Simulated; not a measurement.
# Trilayer P: surface electronic structure, part 2 of 3

Wanted: the bands by layer, the work function or ionisation potential, and valence spectra of trilayer P.

DFT, PBEsol, plane-wave PAW, default files, scalar-relativistic.

So far, work function, upper face (eV): step 2 (relaxing the atoms) 4.57.

**3. Bands by layer**

This is the main run. States are solved along the surface zone's path and weighed by where they lie along the normal, since photoemission sees the top layers.

File input.yaml:

```yaml
crystal:
  lattice:
    - [4.3793, 0.0, 0.0]
    - [0.0, 3.3164, 0.0]
    - [0.0, 0.0, 27.61476816]
  atoms:
    - { symbol: P, position: [0.4189490895, 0.0, 0.7163862854] }
    - { symbol: P, position: [0.0810509105, 0.5, 0.7163862854] }
    - { symbol: P, position: [0.9201874729, 0.5, 0.6393561502] }
    - { symbol: P, position: [0.5798125271, 0.0, 0.6393561502] }
    - { symbol: P, position: [0.4203163526, 0.5, 0.5385520857] }
    - { symbol: P, position: [0.0796836474, 0.0, 0.5385520857] }
    - { symbol: P, position: [0.9203163526, 0.0, 0.4614479143] }
    - { symbol: P, position: [0.5796836474, 0.5, 0.4614479143] }
    - { symbol: P, position: [0.4201874729, 0.0, 0.3606438498] }
    - { symbol: P, position: [0.0798125271, 0.5, 0.3606438498] }
    - { symbol: P, position: [0.9189490895, 0.5, 0.2836137146] }
    - { symbol: P, position: [0.5810509105, 0.0, 0.2836137146] }
kpoints:
  mp_grid: { grid: [6, 8, 1] }
scf:
  occupations: { method: fermi_dirac, width: 0.02 }
  n_extra_bands: 13
hamiltonian:
  xc: pbesol
  pseudopotentials: { kind: paw }
output:
  forces: true
  write_potential: true
  volumetric_format: []
  efg: { contact_densities: true }
  dos:
    projected: true
    de: 0.05
    e_range: [-30, 12]
    method: { smearing: { sigma: 0.12, scheme: gaussian } }
  eigenstates:
    kpoints:
      - [0.5, 0.0, 0.0]
      - [0.4375, 0.0, 0.0]
      - [0.375, 0.0, 0.0]
      - [0.3125, 0.0, 0.0]
      - [0.25, 0.0, 0.0]
      - [0.1875, 0.0, 0.0]
      # [... 28 more points ...]
      - [0.5, 0.1, 0.0]
      - [0.5, 0.05, 0.0]
    e_range: [-8.0, 6.0]
    unfold:
      supercell_matrix: [[1, 0, 0], [0, 1, 0], [0, 0, 1]]
      layers:
        axis: 3
        edges: [0.138764, 0.411046, 0.411146, 0.588853, 0.588953, 0.861235]
```

On the command line:

```
dft run input.yaml --threads 4 --pin off --max-ram 10240MiB --backend cpu --events-out ev --progress --plain --runs-dir out
```

Numbers of over 12 decimals in the logs are rounded to 6 here.

The program printed:

```text
[...]
Crystal: 12 atoms, lattice volume = 401.063 Å³
Basis set: ecut = 420 eV, 7893 PW (Γ), exchange–correlation on 60×48×384 points (8 copies of the dense FFT grid, shifted against one another)
Bands: 43, of which v1, the nominal top of the filled ones, is band 30 counted from 1 (29 counted from 0)
Symmetry: 8 space group operations
[...]
k-points: 20 of 48
[...]
SCF iter   1: F=—  HF=-8880.137912 eV  |F-HF|=—  |Δ(HF+E_count)|=         —  Δρ=2.65e-3  dr2=1.60e-1  ethr=1.77e-3  ⟨swp⟩=9.9  Hψ=5290  notcnv=0  defer=5
[...]
SCF iter   8: F=-8880.123314 eV  HF=-8880.123314 eV  |F-HF|=7.03e-9  |Δ(HF+E_count)|=   5.06e-8  Δρ=1.18e-6  dr2=5.63e-9  ethr=1.67e-10  ⟨swp⟩=19.9  Hψ=8140  notcnv=0
SCF 1 converged in 8 iterations: F = -8880.123314 eV  dr2 = 5.63e-9
[...]
NSCF: frozen V_eff on 36 k-points
SCF converged after 8 iterations
Free energy (F): -8880.123314 eV
[...]
Internal energy: -8880.120738 eV  (E = F + TS)
E sigma→0 (E₀):  -8880.122026 eV
Entropy (-TS):   -0.002576 eV (-0.215 meV/atom)
Fermi energy:    2.439255 eV
[...]
--- Forces (eV/Å), atoms counted from 1 ---
  atom   1  P      0.01822681     0.00000000     0.07328047
  atom   2  P     -0.01822681     0.00000000     0.07328047
  atom   3  P      0.01957668    -0.00000000     0.06312242
  atom   4  P     -0.01957668    -0.00000000     0.06312242
  atom   5  P      0.01424208    -0.00000000     0.00719852
  atom   6  P     -0.01424208    -0.00000000     0.00719852
  atom   7  P      0.01424208    -0.00000000    -0.00719852
  atom   8  P     -0.01424208    -0.00000000    -0.00719852
  atom   9  P      0.01957668    -0.00000000    -0.06312242
  atom  10  P     -0.01957668    -0.00000000    -0.06312242
  atom  11  P      0.01822681     0.00000000    -0.07328047
  atom  12  P     -0.01822681     0.00000000    -0.07328047
  max |Σ_I F_I| component: 1.39e-16 eV/Å
--- PAW observables at the nuclei: V_zz in 10²¹ V/m², potentials from the cell's mean, atoms counted from 1 ---
  atom   1  P  V_zz =    -7.846735   η = 0.0403   by run symmetry: allowed
            electrostatic potential = -1487.333524 V   contact ρ = 15968.649849 e/Å³
  atom   2  P  V_zz =    -7.846735   η = 0.0403   by run symmetry: allowed
            electrostatic potential = -1487.333524 V   contact ρ = 15968.649849 e/Å³
  atom   3  P  V_zz =    -6.862344   η = 0.0212   by run symmetry: allowed
            electrostatic potential = -1487.229525 V   contact ρ = 15969.112128 e/Å³
  atom   4  P  V_zz =    -6.862344   η = 0.0212   by run symmetry: allowed
            electrostatic potential = -1487.229525 V   contact ρ = 15969.112128 e/Å³
  atom   5  P  V_zz =    -6.849526   η = 0.0128   by run symmetry: allowed
            electrostatic potential = -1487.206398 V   contact ρ = 15969.183943 e/Å³
  atom   6  P  V_zz =    -6.849526   η = 0.0128   by run symmetry: allowed
            electrostatic potential = -1487.206398 V   contact ρ = 15969.183943 e/Å³
  atom   7  P  V_zz =    -6.849526   η = 0.0128   by run symmetry: allowed
            electrostatic potential = -1487.206398 V   contact ρ = 15969.183943 e/Å³
  atom   8  P  V_zz =    -6.849526   η = 0.0128   by run symmetry: allowed
            electrostatic potential = -1487.206398 V   contact ρ = 15969.183943 e/Å³
  atom   9  P  V_zz =    -6.862344   η = 0.0212   by run symmetry: allowed
            electrostatic potential = -1487.229525 V   contact ρ = 15969.112128 e/Å³
  atom  10  P  V_zz =    -6.862344   η = 0.0212   by run symmetry: allowed
            electrostatic potential = -1487.229525 V   contact ρ = 15969.112128 e/Å³
  atom  11  P  V_zz =    -7.846735   η = 0.0403   by run symmetry: allowed
            electrostatic potential = -1487.333524 V   contact ρ = 15968.649849 e/Å³
  atom  12  P  V_zz =    -7.846735   η = 0.0403   by run symmetry: allowed
            electrostatic potential = -1487.333524 V   contact ρ = 15968.649849 e/Å³
--- Band table (eV; the first three rows and the last of 20) ---
  k-point 0: bands = [... 26 lower, 0.4840, 0.9481, 1.8628, 2.6217, 2.6792, 2.9009, 3.1375, 3.2871, ... 9 higher]
  k-point 1: bands = [... 26 lower, 0.5896, 1.1035, 1.8526, 2.3966, 2.7901, 3.3271, 3.3724, 4.1287, ... 9 higher]
  k-point 2: bands = [... 26 lower, 0.6940, 1.0250, 1.3443, 1.4333, 2.4995, 2.7110, 3.1845, 3.3044, ... 9 higher]
  k-point 19: bands = [... 26 lower, 0.2381, 0.2381, 0.5136, 0.5136, 4.1011, 4.1011, 4.4129, 4.4129, ... 9 higher]
```

The job ended after 14 s (4 threads of Intel Xeon Platinum 8488C (Sapphire Rapids), shared host; peak memory 1 GiB; 53 s of CPU time).

This step gave:

| Quantity | Value |
| --- | --- |
| free energy | -8880.1233 eV |
| energy at zero smearing | -8880.1220 eV |
| smearing term TS | 0.002576 eV |
| Fermi energy | 2.439 eV |
| zero of energy | Fermi level |
| share of occupied states in no projected shell | 0.0165 of the occupied states in the window |
| DOS at the Fermi level | 1.300 states/eV/cell |
| work function, upper face | 4.454 eV |
| work function, lower face | 4.454 eV |

A(k,E), total over k along the path and E. Zero: Fermi level.

Ten even steps from '0' (0.0 eV⁻¹) to '9' (11.5 eV⁻¹), each cell a mean:
```
8877743212212025448601620000000000058
0133334556332301676336300000000000000
0000012342223212376773000000000000000
0000000222210233200000000000000000000
0010001011111000000000000000000000000
0344311100012200000000000000000000000
6201421011111320000000000000001235976
4210052211111233000002332112332135134
0321115231100114310244445675332330000
2234454655222232555564333313111323322
4675310123621123465410000000233321114
8743200000131112269510000000013221178
3148631100012214531583000000033112473
0211465443000243100026520000331200810
1110033434523221000002343003332134411
2101103344651101111100234443200008122
0011033333455222378863235665100041000
0000100122254666621146555765300360000
0000000111116221000001344453334600000
0000001211112400000000000003345100000
0000033111110110000000000000121000000
0001220000000020000000000000000000000
```
Columns: k along the path (Å⁻¹) from 0 to 3.33; rows upwards: E (eV) from -7.7 to 1.40.

A(k,E), top over k along the path and E. Zero: Fermi level.

Ten even steps from '_' (0.01 eV⁻¹) to '@' (3.89 eV⁻¹), each cell a mean:
```
%%%%######----::..::....::__::++++==@@++__..**::______________________==%%
__..::--::--++++++++::::----....++##**--==**--____________________________
__________....----::::::::::::::--**++****--______________________________
______________..::::....__..::::::________________________________________
____....____..__::::::....________________________________________________
__--====--....::______..::::______________________________________________
**::__..--::..____........----______________________________..::--**%%##**
==::..__..++::::..........::----__________::----::::::::--::....====..--==
__--::..::..++::--....____....--==..__::========++**##++====--==--________
::::--====++==**++++::::--::----==++++****--::::::::..::......--..::::::::
==**%%++::____..::--++::....::--==****--..______________::::----..____..==
%%%%++--..__________..--::..::::::**@@**..__________________--::--....##%%
==..==%%++--..__________::::..--==--..==%%--______________--==::..--==##==
__::....++++++====--______::----..______::**++..________--==....____@@..__
....::..__==::--::====::--::::..__________..--++::____::==::....::==--....
::..__......====++++****::::__....::....____..--++======::________%%....::
____..____::::------==**++::::----##%%%%##--::--++####++..______++..______
________..______....::====******++..__..--****++++####++--____--++________
______________..........++::::..____________::----------==--==**__________
____________::::::::......==__________________________::--++++..__________
__________--::........____....____________________________::..____________
______..--..________________--____________________________________________
```
Columns: k along the path (Å⁻¹) from 0 to 3.33; rows upwards: E (eV) from -7.7 to 1.40.

A(k,E), middle over k along the path and E. Zero: Fermi level.

Ten even steps from '0' (0.01 eV⁻¹) to '9' (4.03 eV⁻¹), each cell a mean:
```
8755642312211015345600620000000000168
0144323456441101667216300000000000000
0000022342113111287883000000000000000
0000000211210333300000000000000000000
0010002000012010000000000000000000000
0344210000001100000000000000000000000
6202410011222310000000000000001344876
4320041321111241000001331001432115124
0210016231100015210232223573100040000
2233354533112221533355444424100423332
4565410134621124465510000000344521114
8632100000131100169400000000014100058
1148631000012124542772000000040000251
0121365433001442100035420000402210600
1200013435533211000002323003143244521
3100101233551101111000231451310008233
0021134322334111268743246445200041000
0001200022352556631256333535300360000
0000000111116231000001455682133500000
0000001111113400000000001004324200000
0000024222210210000000000000242000000
0001130000000020000000000000000000000
```
Columns: k along the path (Å⁻¹) from 0 to 3.33; rows upwards: E (eV) from -7.7 to 1.40.

Peaks of A(k,E) at the labelled points: for each region the eleven nearest the zero at most, each over 6 % of that point's highest, and the highest may be left out; weight and spread sum the levels within three half widths or 0.3 eV, so near peaks share levels. Peaks of the spectral function, the first 40 of 90 rows:

| point | weight on | E (eV) | A (1/eV) | weight near the peak | rms spread of levels (eV) |
| --- | --- | --- | --- | --- | --- |
| X | total | -4.86 | 8.059 | 2 | 0 |
| X | total | -3.82 | 8.483 | 2 | 0 |
| X | total | -3.24 | 20.43 | 6 | 0.037 |
| X | total | -2.72 | 8.615 | 2 | 0 |
| X | total | -1.68 | 8.966 | 2 | 0 |
| X | total | -1.34 | 15.27 | 4 | 0.022 |
| X | total | 1.32 | 16.05 | 6 | 0.065 |
| X | top | -4.86 | 2.09 | 0.515 | 0 |
| X | top | -3.82 | 3.669 | 0.882 | 0 |
| X | top | -3.22 | 7.192 | 2 | 0.031 |
| X | top | -2.72 | 2.743 | 0.631 | 0 |
| X | top | -1.68 | 3.034 | 0.677 | 0 |
| X | top | -1.36 | 5.041 | 1.301 | 0.021 |
| X | top | 1.38 | 5.675 | 2.002 | 0.059 |
| X | middle | -4.86 | 3.875 | 0.969 | 0 |
| X | middle | -3.82 | 1.144 | 0.235 | 0 |
| X | middle | -3.28 | 6.88 | 2 | 0.038 |
| X | middle | -2.72 | 3.128 | 0.737 | 0 |
| X | middle | -1.68 | 2.898 | 0.646 | 0 |
| X | middle | -1.32 | 5.462 | 1.397 | 0.017 |
| X | middle | 1.26 | 6.559 | 1.994 | 0.051 |
| Γ | total | -2.24 | 5.394 | 3 | 0.19 |
| Γ | total | -1.96 | 4.719 | 2 | 0.141 |
| Γ | total | -1.5 | 4.285 | 1 | 0 |
| Γ | total | -0.58 | 4.238 | 1 | 0 |
| Γ | total | 0.22 | 7.795 | 3 | 0.12 |
| Γ | total | 0.46 | 5.662 | 4 | 0.203 |
| Γ | total | 0.72 | 6.795 | 5 | 0.182 |
| Γ | total | 0.86 | 10.03 | 4 | 0.107 |
| Γ | top | -2.42 | 2.494 | 1.442 | 0.169 |
| Γ | top | -2.24 | 1.64 | 1.115 | 0.199 |
| Γ | top | -1.96 | 1.644 | 0.621 | 0.139 |
| Γ | top | -1.5 | 1.133 | 0.256 | 0 |
| Γ | top | -0.58 | 1.943 | 0.468 | 0 |
| Γ | top | 0.2 | 2.634 | 0.905 | 0.113 |
| Γ | top | 0.46 | 1.493 | 1.376 | 0.223 |
| Γ | top | 0.7 | 2.659 | 1.581 | 0.166 |
| Γ | top | 0.84 | 3.078 | 1.355 | 0.113 |
| Γ | middle | -2.66 | 2.793 | 1.189 | 0.127 |
| Γ | middle | -2.24 | 2.113 | 0.77 | 0.141 |

The DOS has structure finer than the step of the table below, so its rows give means over 0.5 eV, whole bins alone (the curve runs from -17.8 to 2.02 eV). Peaks (eV: height): total -9.78: 7.06, -5.67: 9.52, -4.88: 6.81, -3.58: 9.92, -2.67: 8.44, -1.88: 8.26, 1.32: 6.84; P 3p -6.47: 5.28, -5.67: 8.07, -4.88: 5.69, -3.58: 8.73, -2.67: 7.25, -1.88: 6.74, -1.48: 5.31; P 3s -15.07: 2.30, -14.38: 2.55, -13.78: 3.13, -13.07: 4.56, -12.47: 3.40, -10.28: 3.35, -9.78: 4.15.

The DOS by E, zero at the Fermi level; means over each step; values in states/eV/cell:

| E (eV) | total | P 3p | P 3s |
| --- | --- | --- | --- |
| -17.0 | 0 | 0 | 0 |
| -16.5 | 7.1e-4 | 5.2e-5 | 6.6e-4 |
| -16.0 | 0.512 | 0.0683 | 0.443 |
| -15.5 | 2.06 | 0.421 | 1.63 |
| -15.0 | 2.58 | 0.674 | 1.90 |
| -14.5 | 2.63 | 0.746 | 1.88 |
| -14.0 | 2.94 | 0.873 | 2.06 |
| -13.5 | 3.06 | 0.846 | 2.19 |
| -13.0 | 4.90 | 1.39 | 3.48 |
| -12.5 | 3.56 | 0.926 | 2.61 |
| -12.0 | 1.36 | 0.410 | 0.947 |
| -11.5 | 0.989 | 0.349 | 0.634 |
| -11.0 | 0.938 | 0.361 | 0.569 |
| -10.5 | 3.76 | 1.53 | 2.20 |
| -10.0 | 5.33 | 2.16 | 3.13 |
| -9.5 | 3.36 | 1.36 | 1.97 |
| -9.0 | 2.64 | 1.16 | 1.45 |
| -8.5 | 2.13 | 0.986 | 1.12 |
| -8.0 | 1.32 | 0.659 | 0.643 |
| -7.5 | 1.42 | 0.819 | 0.588 |
| -7.0 | 3.02 | 2.38 | 0.604 |
| -6.5 | 4.67 | 4.16 | 0.434 |
| -6.0 | 5.94 | 5.36 | 0.480 |
| -5.5 | 7.36 | 6.20 | 1.04 |
| -5.0 | 5.09 | 4.25 | 0.745 |
| -4.5 | 5.35 | 4.44 | 0.802 |
| -4.0 | 7.25 | 6.30 | 0.787 |
| -3.5 | 7.63 | 6.72 | 0.723 |
| -3.0 | 4.73 | 4.07 | 0.513 |
| -2.5 | 6.83 | 5.71 | 0.888 |
| -2.0 | 6.92 | 5.69 | 1.03 |
| -1.5 | 5.95 | 4.89 | 0.886 |
| -1.0 | 2.51 | 2.07 | 0.349 |
| -0.5 | 1.01 | 0.845 | 0.133 |
| 0.0 | 0.918 | 0.739 | 0.107 |
| 0.5 | 3.64 | 2.58 | 0.562 |
| 1.0 | 6.28 | 4.38 | 0.982 |
| 1.5 | 6.77 | 4.87 | 0.931 |

This run's widths, added to any smearing of the DOS itself: Gaussian 0.1 eV, Lorentzian 0.2 eV. The intensity by binding energy, zero at the Fermi level; values in % of the maximum within 13 eV:

| binding energy (eV) | 21.2 eV | 60 eV | 900 eV | 1486.7 eV | 8047.8 eV |
| --- | --- | --- | --- | --- | --- |
| -1 | 1.04 | 1.11 | 0.976 | 0.815 | 0.521 |
| 0 | 5.91 | 5.68 | 5.11 | 4.17 | 2.43 |
| 1 | 30.3 | 30.8 | 27.0 | 22.3 | 13.6 |
| 2 | 80.3 | 87.6 | 71.5 | 59.0 | 36.5 |
| 3 | 59.9 | 61.4 | 49.6 | 39.9 | 22.4 |
| 4 | 86.1 | 87.9 | 70.5 | 56.5 | 31.2 |
| 5 | 63.6 | 66.3 | 56.3 | 46.3 | 28.1 |
| 6 | 70.5 | 68.3 | 54.9 | 43.1 | 21.8 |
| 7 | 36.6 | 39.0 | 37.6 | 32.2 | 22.2 |
| 8 | 12.6 | 19.3 | 24.0 | 23.2 | 21.2 |
| 9 | 19.4 | 33.4 | 45.6 | 45.2 | 43.2 |
| 10 | 33.3 | 59.1 | 86.0 | 86.1 | 83.9 |
| 11 | 7.55 | 16.4 | 23.5 | 23.6 | 23.1 |
| 12 | - | 21.2 | 33.2 | 34.0 | 34.4 |
| 13 | - | 62.1 | 97.1 | 99.6 | 101 |
| 14 | - | 36.7 | 58.3 | 59.7 | 60.5 |
| 15 | - | 34.4 | 54.8 | 56.5 | 57.7 |
| 16 | - | 7.34 | 13.6 | 14.2 | 15.0 |
| 17 | - | 0.903 | 1.42 | 1.44 | 1.45 |

Maxima picked by a test of local sharpness, so broad peaks and shoulders can be missing; peaks within 0.45 eV of a curve's cut are left out. Valence peaks, by row, the first 40 of 69 rows:

| photon energy (eV) | binding energy (eV) | height (% of the maximum within 13 eV) | main shell | its share (%) |
| --- | --- | --- | --- | --- |
| 21.2 | 10.25 | 34.31 | P 3p | 78.56 |
| 21.2 | 9.8 | 38.87 | P 3p | 78.74 |
| 21.2 | 9.15 | 20.91 | P 3p | 80.98 |
| 21.2 | 8.75 | 21.44 | P 3p | 82.74 |
| 21.2 | 8.25 | 15.38 | P 3p | 84.62 |
| 21.2 | 7 | 37.07 | P 3p | 95.54 |
| 21.2 | 5.7 | 95.06 | P 3p | 97.32 |
| 21.2 | 4.85 | 68.58 | P 3p | 96.76 |
| 21.2 | 3.6 | 100 | P 3p | 97.9 |
| 21.2 | 2.7 | 85.02 | P 3p | 97.55 |
| 21.2 | 1.95 | 81.19 | P 3p | 96.76 |
| 21.2 | 1.5 | 68.49 | P 3p | 96.79 |
| 21.2 | 0.1 | 6.949 | P 3p | 97.37 |
| 60 | 15 | 34.83 | P 3s | 74.65 |
| 60 | 14.35 | 38.16 | P 3s | 72.1 |
| 60 | 13.7 | 48.81 | P 3s | 72.73 |
| 60 | 13 | 63.08 | P 3s | 72.57 |
| 60 | 10.25 | 62.22 | P 3s | 60.77 |
| 60 | 9.8 | 70.59 | P 3s | 60.27 |
| 60 | 9.15 | 36.92 | P 3s | 56.91 |
| 60 | 8.75 | 34.26 | P 3s | 54.54 |
| 60 | 7.05 | 39.81 | P 3p | 76.58 |
| 60 | 5.7 | 96.55 | P 3p | 86.63 |
| 60 | 4.85 | 71.71 | P 3p | 84.28 |
| 60 | 3.6 | 100 | P 3p | 89.44 |
| 60 | 2.7 | 86.36 | P 3p | 87.76 |
| 60 | 1.95 | 88.32 | P 3p | 84.75 |
| 900 | 15.05 | 55.88 | P 3s | 89.65 |
| 900 | 14.4 | 60.65 | P 3s | 88.3 |
| 900 | 13.7 | 77.18 | P 3s | 88.48 |
| 900 | 13.05 | 98.61 | P 3s | 88.47 |
| 900 | 10.25 | 89.43 | P 3s | 81.62 |
| 900 | 9.8 | 100 | P 3s | 81.46 |
| 900 | 9.15 | 49.33 | P 3s | 79.3 |
| 900 | 8.8 | 47.68 | P 3s | 77.54 |
| 900 | 5.65 | 81.32 | P 3p | 67.66 |
| 900 | 4.85 | 61.94 | P 3p | 64.66 |
| 900 | 3.6 | 79.75 | P 3p | 74.02 |
| 900 | 2.7 | 70.46 | P 3p | 71 |
| 900 | 2.25 | 69.62 | P 3p | 65.21 |

The planar mean, electrostatic potential oscillates, so the rows of the table below give means over windows of 2.45 Å about each position, cut where the curve ends. Its maxima inside the range that stand out by 2 % of the span (Å: eV): 8.9: -0.858, 11.4: 2.54, 13.8: -0.878, 16.3: 2.54, 18.7: -0.858. Its minima: 7.9: -16.1, 9.9: -16.3, 12.8: -16.2, 14.8: -16.2, 17.7: -16.3, 19.7: -16.1.

From the Fermi level. Table of planar mean, electrostatic potential by z; means over each step:

z (Å), planar mean, electrostatic potential (eV) and a bar from the least value:
```
     1.23        4.5 ##############################
     3.68        4.5 ##############################
     6.12        2.5 ##########################
     8.58       -8.8 
    11.03       -4.3 ##########
    13.47       -8.8 
    15.93       -4.3 ##########
    18.38       -8.8 
    20.83       -2.5 ##############
    23.28        4.4 ##############################
    25.73        4.5 ##############################
```

[end of part 2 of 3]

[Logs are printed without paths, hosts, clocks, repeated set-up lines and the standing remarks that a program may print on its own settings, such as how far it seeks lower states.]

[Hosts, paths, dates, database ids (printed as entryN), source tags and the programs' standing remarks are cut or masked in the printed files.]

[Maps of the electrostatic potential energy from the program leave out the sawtooth potential of an applied field or a dipole correction, so their vacuum need not be flat; work functions include it.]
